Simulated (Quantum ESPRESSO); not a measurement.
# MnTlCl3: parallel moments in the primitive cell, part 2 of 2

Aim: the moments that MnTlCl3 holds when they start parallel.

Quantum ESPRESSO 7.5; PBE with U = 2.4 eV on Mn d (ortho-atomic projectors); plane waves with GBRV 1.5 PBE potentials, no spin-orbit coupling.

So far, absolute magnetization (μB): step 2 (run 1, typed as ferro +) 5.00.

### 3. Run 2 (no spin polarisation)

Input file pw.in:

```
&CONTROL
  calculation = 'scf'
  prefix = 'pwscf'
  outdir = './tmp'
  pseudo_dir = './pseudo'
  disk_io = 'nowf'
  tprnfor = .true.
  tstress = .true.
/
&SYSTEM
  ibrav = 0
  celldm(1) = 8
  nat = 5
  ntyp = 3
  ecutwfc = 40
  ecutrho = 280
  nbnd = 34
  occupations = 'smearing'
  smearing = 'fd'
  degauss = 0.00734986
/
&ELECTRONS
  conv_thr = 1d-08
  electron_maxstep = 150
  mixing_beta = 0.3
/
ATOMIC_SPECIES
Mn     54.9380 mn_pbe_v1.5.uspp.F.UPF
Tl    204.3800 tl_pbe_v1.2.uspp.F.UPF
Cl     35.4500 cl_pbe_v1.4.uspp.F.UPF
CELL_PARAMETERS alat
   1.1974422026200    0.0000000000000    0.0000000000000
   0.0000000000000    1.1974422026200    0.0000000000000
   0.0000000000000    0.0000000000000    1.1974422026200
ATOMIC_POSITIONS crystal
Mn      0.5000000000    0.5000000000    0.5000000000
Tl      0.0000000000    0.0000000000    0.0000000000
Cl      0.0000000000    0.5000000000    0.5000000000
Cl      0.5000000000    0.5000000000    0.0000000000
Cl      0.5000000000    0.0000000000    0.5000000000
K_POINTS automatic
4 4 4 0 0 0
HUBBARD {ortho-atomic}
U Mn-3d 2.4000
```

Run with:

```console
$ OMP_NUM_THREADS=1 mpirun -n 2 pw.x -nk 2 -in pw.in > pw.out
```

The log of the run:

```text
[banner, memory and clock lines left out]
Program PWSCF v.7.5 starts

     Message from routine setup:
     using ibrav=0 with symmetry is DISCOURAGED, use correct ibrav instead

     bravais-lattice index     =            0
     lattice parameter (alat)  =       8.0000  a.u.
     unit-cell volume          =     879.0906 (a.u.)^3
     number of atoms/cell      =            5
     number of atomic types    =            3
     number of electrons       =        49.00
     number of Kohn-Sham states=           34
     kinetic-energy cutoff     =      40.0000  Ry
     charge density cutoff     =     280.0000  Ry
     scf convergence threshold =      1.0E-08
     mixing beta               =       0.3000
     number of iterations used =            8  plain     mixing
     Exchange-correlation=  SLA  PW   PBX  PBC
                           (   1   4   3   4   0   0   0)
     Hubbard projectors: ortho-atomic
     Hubbard parameters of DFT+U (Dudarev formulation) in eV:
     U(Mn-3d) =  2.4000

     Internal variables: lda_plus_u =T, lda_plus_u_kind = 0

     Internal variables: orbital_resolved =F, hub_pot_fix =F, apply_U = F

     celldm(1)=   8.000000  celldm(2)=   0.000000  celldm(3)=   0.000000
     celldm(4)=   0.000000  celldm(5)=   0.000000  celldm(6)=   0.000000

     crystal axes: (cart. coord. in units of alat)
               a(1) = (   1.197442   0.000000   0.000000 )
               a(2) = (   0.000000   1.197442   0.000000 )
               a(3) = (   0.000000   0.000000   1.197442 )

     reciprocal axes: (cart. coord. in units 2 pi/alat)
               b(1) = (  0.835113  0.000000  0.000000 )
               b(2) = (  0.000000  0.835113  0.000000 )
               b(3) = (  0.000000  0.000000  0.835113 )

     PseudoPot. # 1 for Mn read from file:
     mn_pbe_v1.5.uspp.F.UPF
     Pseudo is Ultrasoft + core correction, Zval = 15.0

     PseudoPot. # 2 for Tl read from file:
     tl_pbe_v1.2.uspp.F.UPF
     Pseudo is Ultrasoft + core correction, Zval = 13.0

     PseudoPot. # 3 for Cl read from file:
     cl_pbe_v1.4.uspp.F.UPF
     Pseudo is Ultrasoft + core correction, Zval =  7.0

     atomic species   valence    mass     pseudopotential
     Mn               15.00    54.93800     Mn( 1.00)
     Tl               13.00   204.38000     Tl( 1.00)
     Cl                7.00    35.45000     Cl( 1.00)

     48 Sym. Ops., with inversion, found

   Cartesian axes

     site n.     atom                  positions (alat units)
         1        Mn     tau(   1) = (   0.5987211   0.5987211   0.5987211  )
         2        Tl     tau(   2) = (   0.0000000   0.0000000   0.0000000  )
         3        Cl     tau(   3) = (   0.0000000   0.5987211   0.5987211  )
         4        Cl     tau(   4) = (   0.5987211   0.5987211   0.0000000  )
         5        Cl     tau(   5) = (   0.5987211   0.0000000   0.5987211  )

     number of k points=    10  Fermi-Dirac smearing, width (Ry)=  0.0073
                       cart. coord. in units 2pi/alat
        k(    1) = (   0.0000000   0.0000000   0.0000000), wk =   0.0312500
        k(    2) = (   0.0000000   0.0000000   0.2087783), wk =   0.1875000
        k(    3) = (   0.0000000   0.0000000  -0.4175567), wk =   0.0937500
        k(    4) = (   0.0000000   0.2087783   0.2087783), wk =   0.3750000
        k(    5) = (   0.0000000   0.2087783  -0.4175567), wk =   0.3750000
        [... 5 further k-points ...]

     Dense  grid:    69599 G-vectors     FFT dimensions: (  54,  54,  54)

     Smooth grid:    30047 G-vectors     FFT dimensions: (  40,  40,  40)

     Check: negative core charge=   -0.000015

     Initial potential from superposition of free atoms

     starting charge      48.4950, renormalised to      49.0000

     negative rho (up, down):  9.524E-02 0.000E+00

     STARTING HUBBARD OCCUPATIONS:

     =================== HUBBARD OCCUPATIONS ===================
     ------------------------ ATOM    1 ------------------------
     Tr[ns(  1)] =   5.00000
     [... lines left out ...]
     Number of occupied Hubbard levels =    5.0000

     Atomic wfc used for Hubbard projectors are orthogonalized

     Starting wfcs are   34 randomized atomic wfcs

     Self-consistent Calculation

     iteration #  1     ecut=    40.00 Ry     beta= 0.30
     Davidson diagonalization with overlap
     ethr =  1.00E-02,  avg # of iterations =  4.6

     =================== HUBBARD OCCUPATIONS ===================
     ------------------------ ATOM    1 ------------------------
     Tr[ns(  1)] =   5.53416
     [... lines left out ...]
     Number of occupied Hubbard levels =    5.5342

     Threshold (ethr) on eigenvalues was too large:
     Diagonalizing with lowered threshold

     Davidson diagonalization with overlap
     ethr =  3.75E-04,  avg # of iterations =  4.3

     negative rho (up, down):  9.471E-02 0.000E+00

     total energy              =    -456.01352121 Ry
     estimated scf accuracy    <       0.20881530 Ry

     iteration #  2     ecut=    40.00 Ry     beta= 0.30
     Davidson diagonalization with overlap
     ethr =  4.26E-04,  avg # of iterations =  2.5

     negative rho (up, down):  9.428E-02 0.000E+00

     total energy              =    -456.07710883 Ry
     estimated scf accuracy    <       0.11249684 Ry

     [... further iterations left out ...]

     iteration # 10     ecut=    40.00 Ry     beta= 0.30
     Davidson diagonalization with overlap
     ethr =  2.51E-09,  avg # of iterations =  2.0

     negative rho (up, down):  9.209E-02 0.000E+00

     total energy              =    -456.09494204 Ry
     estimated scf accuracy    <       0.00000013 Ry

     iteration # 11     ecut=    40.00 Ry     beta= 0.30
     Davidson diagonalization with overlap
     ethr =  2.64E-10,  avg # of iterations =  4.2

     negative rho (up, down):  9.207E-02 0.000E+00

     End of self-consistent calculation

     =================== HUBBARD OCCUPATIONS ===================
     ------------------------ ATOM    1 ------------------------
     Tr[ns(  1)] =   5.63889
     [... lines left out ...]
     Number of occupied Hubbard levels =    5.6389
     [... lines left out ...]
     the Fermi energy is     4.7727 ev

!    total energy              =    -456.09494369 Ry
     estimated scf accuracy    <          5.7E-09 Ry
     smearing contrib. (-TS)   =      -0.01544999 Ry
     internal energy E=F+TS    =    -456.07949370 Ry

     The total energy is F=E-TS. E is the sum of the following terms:
     one-electron contribution =    -220.69069399 Ry
     hartree contribution      =     131.49495497 Ry
     xc contribution           =    -116.71895485 Ry
     ewald contribution        =    -250.27182920 Ry
     Hubbard energy            =       0.10702938 Ry

     convergence has been achieved in  11 iterations

     negative rho (up, down):  9.207E-02 0.000E+00

     Forces acting on atoms (cartesian axes, Ry/au):

     atom    1 type  1   force =     0.00000000    0.00000000    0.00000000
     atom    2 type  2   force =     0.00000000    0.00000000    0.00000000
     atom    3 type  3   force =     0.00000000    0.00000000    0.00000000
     atom    4 type  3   force =     0.00000000    0.00000000    0.00000000
     atom    5 type  3   force =     0.00000000    0.00000000    0.00000000

     Total force =     0.000000     Total SCF correction =     0.000000

     Computing stress (Cartesian axis) and pressure

     negative rho (up, down):  9.207E-02 0.000E+00
          total   stress  (Ry/bohr**3)                   (kbar)     P=      -47.79
  -0.00032490   0.00000000   0.00000000          -47.79        0.00        0.00
   0.00000000  -0.00032490   0.00000000            0.00      -47.79        0.00
   0.00000000   0.00000000  -0.00032490            0.00        0.00      -47.79
```

Wall time 24 s (2 MPI ranks of Arm Neoverse V2, shared host); peak memory 0.35 GiB.

Numbers from this step:

```yaml
smearing_term_ts: 0.2102 eV
pressure: -4.779 GPa
final_state: non-magnetic (no spin polarisation)
```

### 4. A faulty input

As a test, an input with a fault in it is run.

Changes to pw.in since step 3:

```diff
@@ -11,3 +11,2 @@
   ibrav = 0
-  celldm(1) = 8
   nat = 5
@@ -16,3 +15,3 @@
   ecutrho = 280
-  nbnd = 34
+  nbnd = 36
   occupations = 'smearing'
@@ -20,2 +19,7 @@
   degauss = 0.00734986
+  nspin = 2
+  tot_magnetization = 400
+  starting_magnetization(1) = 0.3
+  starting_magnetization(2) = 0
+  starting_magnetization(3) = 0
 /
@@ -23,3 +27,3 @@
   conv_thr = 1d-08
-  electron_maxstep = 150
+  electron_maxstep = 50
   mixing_beta = 0.3
@@ -30,6 +34,6 @@
 Cl     35.4500 cl_pbe_v1.4.uspp.F.UPF
-CELL_PARAMETERS alat
-   1.1974422026200    0.0000000000000    0.0000000000000
-   0.0000000000000    1.1974422026200    0.0000000000000
-   0.0000000000000    0.0000000000000    1.1974422026200
+CELL_PARAMETERS angstrom
+   5.0692730000    0.0000000000    0.0000000000
+   0.0000000000    5.0692730000    0.0000000000
+   0.0000000000    0.0000000000    5.0692730000
 ATOMIC_POSITIONS crystal
```

The log of the run:

```text
     [... lines left out ...]
Program PWSCF v.7.5 starts
     [... lines left out ...]
     Error in routine setup (1):
     too few spin up bands
 %%%%%%%%%%%%%%%%%%%%%%%%%%%%%%%%%%%%%%%%%%%%%%%%%%%%%%%%%%%%%%%%%%%%%%%%%%%%%%
     stopping ...
```

Elapsed: 0.93 s, on 2 MPI ranks; peak memory 0.06 GiB.

The input was rejected at the start.

The program's message: “setup (1): too few spin up bands”

The fault put into the input: tot_magnetization larger than the electron count.

### 5. Energies of the orders

An order is kept where moments of 0.15 μB or more survive with the typed signs; meshes match where a doubled cell samples the same k points as the first cell.

Orders:

```tsv
start	final state	typed order kept	energy over the lowest (meV a seeded atom)	largest site moment (μB)	net moment (μB a cell of the first run)	mesh matched	CPU time (s)
ferro +	ferromagnetic	yes	0	4.467	5	yes	83.77
no spin polarisation	non-magnetic	-	4255	0	0	yes	47.1
```

### 6. The lowest state again, with its states saved

Changes to pw.in since step 4:

```diff
@@ -5,3 +5,3 @@
   pseudo_dir = './pseudo'
-  disk_io = 'nowf'
+  disk_io = 'low'
   tprnfor = .true.
@@ -11,2 +11,3 @@
   ibrav = 0
+  celldm(1) = 8
   nat = 5
@@ -15,3 +16,3 @@
   ecutrho = 280
-  nbnd = 36
+  nbnd = 40
   occupations = 'smearing'
@@ -20,3 +21,2 @@
   nspin = 2
-  tot_magnetization = 400
   starting_magnetization(1) = 0.3
@@ -27,3 +27,3 @@
   conv_thr = 1d-08
-  electron_maxstep = 50
+  electron_maxstep = 150
   mixing_beta = 0.3
@@ -34,6 +34,6 @@
 Cl     35.4500 cl_pbe_v1.4.uspp.F.UPF
-CELL_PARAMETERS angstrom
-   5.0692730000    0.0000000000    0.0000000000
-   0.0000000000    5.0692730000    0.0000000000
-   0.0000000000    0.0000000000    5.0692730000
+CELL_PARAMETERS alat
+   1.1974422026200    0.0000000000000    0.0000000000000
+   0.0000000000000    1.1974422026200    0.0000000000000
+   0.0000000000000    0.0000000000000    1.1974422026200
 ATOMIC_POSITIONS crystal
```

The log of the run:

```text
     [... lines left out ...]
Program PWSCF v.7.5 starts
     [... lines left out ...]
     number of atoms/cell      =            5
     [... lines left out ...]
     number of electrons       =        49.00
     number of Kohn-Sham states=           40
     kinetic-energy cutoff     =      40.0000  Ry
     charge density cutoff     =     280.0000  Ry
     scf convergence threshold =      1.0E-08
     [... lines left out ...]
     48 Sym. Ops., with inversion, found
     [... lines left out ...]
     number of k points=    10  Fermi-Dirac smearing, width (Ry)=  0.0073
     [... lines left out ...]
     iteration # 10     ecut=    40.00 Ry     beta= 0.30
     [... lines left out ...]
     Magnetic moment per site  (integrated on atomic sphere of radius R)
     atom   1 (R=0.247)  charge= 13.0111  magn=  4.4674
     atom   2 (R=0.349)  charge= 11.6428  magn=  0.0015
     atom   3 (R=0.247)  charge=  5.5965  magn=  0.0506
     atom   4 (R=0.247)  charge=  5.5965  magn=  0.0506
     atom   5 (R=0.247)  charge=  5.5965  magn=  0.0506
     [... lines left out ...]
     Tr[ns(  1)] (up, down, total) =   4.97715  0.26994  5.24709
     [... lines left out ...]
     the Fermi energy is     6.2017 ev
!    total energy              =    -456.40768286 Ry
     estimated scf accuracy    <          8.1E-09 Ry
     smearing contrib. (-TS)   =      -0.00000014 Ry
     [... lines left out ...]
     total magnetization       =     5.00 Bohr mag/cell
     absolute magnetization    =     5.00 Bohr mag/cell
     convergence has been achieved in  10 iterations
     [... lines left out ...]
     Total force =     0.000000     Total SCF correction =     0.000000
     [... lines left out ...]
          total   stress  (Ry/bohr**3)                   (kbar)     P=        2.42
     [... lines left out ...]
```

Run time: 43 s. Hardware: 2 MPI ranks; peak memory 0.45 GiB; 85 s of CPU time.

Numbers from this step:

| Property | Result |
| --- | --- |
| smearing term TS | 1.94e-6 eV |
| pressure | 0.2416 GPa |
| magnetization | 5 μB |
| absolute magnetization | 5.001 μB |
| final state | ferromagnetic |
| largest moment | 4.467 μB |

### 7. Löwdin moments

projwfc.x projects the saved states on orthogonalised atomic orbitals of the pseudopotential files.

The log of the run:

```text
[banner, memory and clock lines left out]
Program PROJWFC v.7.5 starts

     [... lines left out ...]
     IMPORTANT: XC functional enforced from input :
     Exchange-correlation= PBE
                           (   1   4   3   4   0   0   0)
     Any further DFT definition will be discarded
     Please, verify this is what you really want

     G-vector sticks info

     Check: negative core charge=   -0.000015

     negative rho (up, down):  4.622E-02 4.654E-02

     Gaussian broadening (read from input): ngauss,degauss=   0    0.010000

     Calling projwave ....

  Problem Sizes
  natomwfc =           34
  nbnd     =           40
  nkstot   =           20
  npwx     =         3840
  nkb      =           90

     Atomic states used for projection
     (read from pseudopotential files):

     state #   1: atom   1 (Mn ), wfc  1 (l=0 m= 1)
     state #   2: atom   1 (Mn ), wfc  2 (l=1 m= 1)
     state #   3: atom   1 (Mn ), wfc  2 (l=1 m= 2)
     state #   4: atom   1 (Mn ), wfc  2 (l=1 m= 3)
     state #   5: atom   1 (Mn ), wfc  3 (l=0 m= 1)
     state #   6: atom   1 (Mn ), wfc  4 (l=2 m= 1)
     state #   7: atom   1 (Mn ), wfc  4 (l=2 m= 2)
     state #   8: atom   1 (Mn ), wfc  4 (l=2 m= 3)
     state #   9: atom   1 (Mn ), wfc  4 (l=2 m= 4)
     state #  10: atom   1 (Mn ), wfc  4 (l=2 m= 5)
     state #  11: atom   1 (Mn ), wfc  5 (l=1 m= 1)
     state #  12: atom   1 (Mn ), wfc  5 (l=1 m= 2)
     state #  13: atom   1 (Mn ), wfc  5 (l=1 m= 3)
     state #  14: atom   2 (Tl ), wfc  1 (l=2 m= 1)
     state #  15: atom   2 (Tl ), wfc  1 (l=2 m= 2)
     state #  16: atom   2 (Tl ), wfc  1 (l=2 m= 3)
     state #  17: atom   2 (Tl ), wfc  1 (l=2 m= 4)
     state #  18: atom   2 (Tl ), wfc  1 (l=2 m= 5)
     state #  19: atom   2 (Tl ), wfc  2 (l=0 m= 1)
     state #  20: atom   2 (Tl ), wfc  3 (l=1 m= 1)
     state #  21: atom   2 (Tl ), wfc  3 (l=1 m= 2)
     state #  22: atom   2 (Tl ), wfc  3 (l=1 m= 3)
     state #  23: atom   3 (Cl ), wfc  1 (l=0 m= 1)
     state #  24: atom   3 (Cl ), wfc  2 (l=1 m= 1)
     state #  25: atom   3 (Cl ), wfc  2 (l=1 m= 2)
     state #  26: atom   3 (Cl ), wfc  2 (l=1 m= 3)
     state #  27: atom   4 (Cl ), wfc  1 (l=0 m= 1)
     state #  28: atom   4 (Cl ), wfc  2 (l=1 m= 1)
     state #  29: atom   4 (Cl ), wfc  2 (l=1 m= 2)
     state #  30: atom   4 (Cl ), wfc  2 (l=1 m= 3)
     state #  31: atom   5 (Cl ), wfc  1 (l=0 m= 1)
     state #  32: atom   5 (Cl ), wfc  2 (l=1 m= 1)
     state #  33: atom   5 (Cl ), wfc  2 (l=1 m= 2)
     state #  34: atom   5 (Cl ), wfc  2 (l=1 m= 3)

 [... projections of the bands left out ...]

Lowdin Charges:

     Atom #   1: total charge =  14.9471, s =  2.4944, p =  7.2056, d =  5.2471,
                 spin up      =   9.8865, s =  1.2787,
                 spin up      =   9.8865, p =  3.6306, pz=  1.2102, px=  1.2102, py=  1.2102,
                 spin up      =   9.8865, d =  4.9771, dz2=  0.9915, dxz=  0.9980, dyz=  0.9980, dx2-y2=  0.9915, dxy=  0.9980,
                 spin down    =   5.0606, s =  1.2157,
                 spin down    =   5.0606, p =  3.5749, pz=  1.1916, px=  1.1916, py=  1.1916,
                 spin down    =   5.0606, d =  0.2699, dz2=  0.0923, dxz=  0.0284, dyz=  0.0284, dx2-y2=  0.0923, dxy=  0.0284,
                 polarization =   4.8259, s =  0.0630, p =  0.0557, d =  4.7072,
     Atom #   2: total charge =  12.5122, s =  1.9459, p =  0.5680, d =  9.9984,
                 spin up      =   6.2574, s =  0.9736,
                 spin up      =   6.2574, p =  0.2846, pz=  0.0949, px=  0.0949, py=  0.0949,
                 spin up      =   6.2574, d =  4.9992, dz2=  0.9999, dxz=  0.9998, dyz=  0.9998, dx2-y2=  0.9999, dxy=  0.9998,
                 spin down    =   6.2548, s =  0.9723,
                 spin down    =   6.2548, p =  0.2834, pz=  0.0945, px=  0.0945, py=  0.0945,
                 spin down    =   6.2548, d =  4.9992, dz2=  0.9999, dxz=  0.9998, dyz=  0.9998, dx2-y2=  0.9999, dxy=  0.9998,
                 polarization =   0.0026, s =  0.0013, p =  0.0012, d =  0.0000,
     Atom #   3: total charge =   7.1565, s =  1.7708, p =  5.3857, d =  0.0000,
                 spin up      =   3.6045, s =  0.8907,
                 spin up      =   3.6045, p =  2.7137, pz=  0.9391, px=  0.8355, py=  0.9391,
                 spin up      =   3.6045, d =  0.0000, dz2=  0.0000, dxz=  0.0000, dyz=  0.0000, dx2-y2=  0.0000, dxy=  0.0000,
                 spin down    =   3.5520, s =  0.8800,
                 spin down    =   3.5520, p =  2.6720, pz=  0.9262, px=  0.8196, py=  0.9262,
                 spin down    =   3.5520, d =  0.0000, dz2=  0.0000, dxz=  0.0000, dyz=  0.0000, dx2-y2=  0.0000, dxy=  0.0000,
                 polarization =   0.0524, s =  0.0107, p =  0.0417, d =  0.0000,
     Atom #   4: total charge =   7.1565, s =  1.7708, p =  5.3857, d =  0.0000,
                 spin up      =   3.6045, s =  0.8907,
                 spin up      =   3.6045, p =  2.7137, pz=  0.8355, px=  0.9391, py=  0.9391,
                 spin up      =   3.6045, d =  0.0000, dz2=  0.0000, dxz=  0.0000, dyz=  0.0000, dx2-y2=  0.0000, dxy=  0.0000,
                 spin down    =   3.5520, s =  0.8800,
                 spin down    =   3.5520, p =  2.6720, pz=  0.8196, px=  0.9262, py=  0.9262,
                 spin down    =   3.5520, d =  0.0000, dz2=  0.0000, dxz=  0.0000, dyz=  0.0000, dx2-y2=  0.0000, dxy=  0.0000,
                 polarization =   0.0524, s =  0.0107, p =  0.0417, d =  0.0000,
     Atom #   5: total charge =   7.1565, s =  1.7708, p =  5.3857, d =  0.0000,
                 spin up      =   3.6045, s =  0.8907,
                 spin up      =   3.6045, p =  2.7137, pz=  0.9391, px=  0.9391, py=  0.8355,
                 spin up      =   3.6045, d =  0.0000, dz2=  0.0000, dxz=  0.0000, dyz=  0.0000, dx2-y2=  0.0000, dxy=  0.0000,
                 spin down    =   3.5520, s =  0.8800,
                 spin down    =   3.5520, p =  2.6720, pz=  0.9262, px=  0.9262, py=  0.8196,
                 spin down    =   3.5520, d =  0.0000, dz2=  0.0000, dxz=  0.0000, dyz=  0.0000, dx2-y2=  0.0000, dxy=  0.0000,
                 polarization =   0.0524, s =  0.0107, p =  0.0417, d =  0.0000,
     Spilling Parameter:   0.0015
```

The job ended after 1.8 s (2 MPI ranks; peak memory 0.15 GiB).

```tsv
atom	moment in the sphere (μB)	Löwdin moment (μB)	Löwdin charge (e)
Mn1	4.467	4.826	14.947
Tl2	0.002	0.003	12.512
Cl3	0.051	0.052	7.157
Cl4	0.051	0.052	7.157
Cl5	0.051	0.052	7.157
```

### 8. Occupations of the corrected shells in the lowest state

Occupations of the Hubbard shells:

```tsv
block	type	shell	spin	electrons	occupation numbers
1	Mn	3d	up	4.977	0.992 0.992 0.998 0.998 0.998
1	Mn	3d	down	0.27	0.028 0.028 0.028 0.092 0.092
```

### 9. What came out

```json
{
  "state found": "ferromagnetic (from ferro +)",
  "largest site moment": "4.47 μB",
  "state without moments (under the same U)": "4255 meV a seeded atom higher"
}
```

What this shows: Under a U the spinless run pays the Hubbard penalty of a partly filled shell, so its energy overstates what forming the moments gains. The largest moment reads 4.47 μB in the sphere and 4.83 μB by Löwdin projection; a site moment hangs on how space is shared out. No opposed start was run, so this says nothing of the order that the crystal takes. Energies are free energies at an electronic temperature of 1160 K, which lowers moments and differences where the moments are itinerant.

[Logs and program files are shortened in this print: banners, set-up blocks, solver, clock and traceback lines can be left out without a mark of their own.]

[Logs are printed without paths, hosts, clocks, repeated set-up lines and the standing remarks that a program may print on its own settings, such as how far it seeks lower states.]

[Hosts, paths, dates, database ids (printed as entryN), source tags and the programs' standing remarks are cut or masked in the printed files.]

[Where a cell is said to come from a database of computed structures, the database is the Materials Project.]
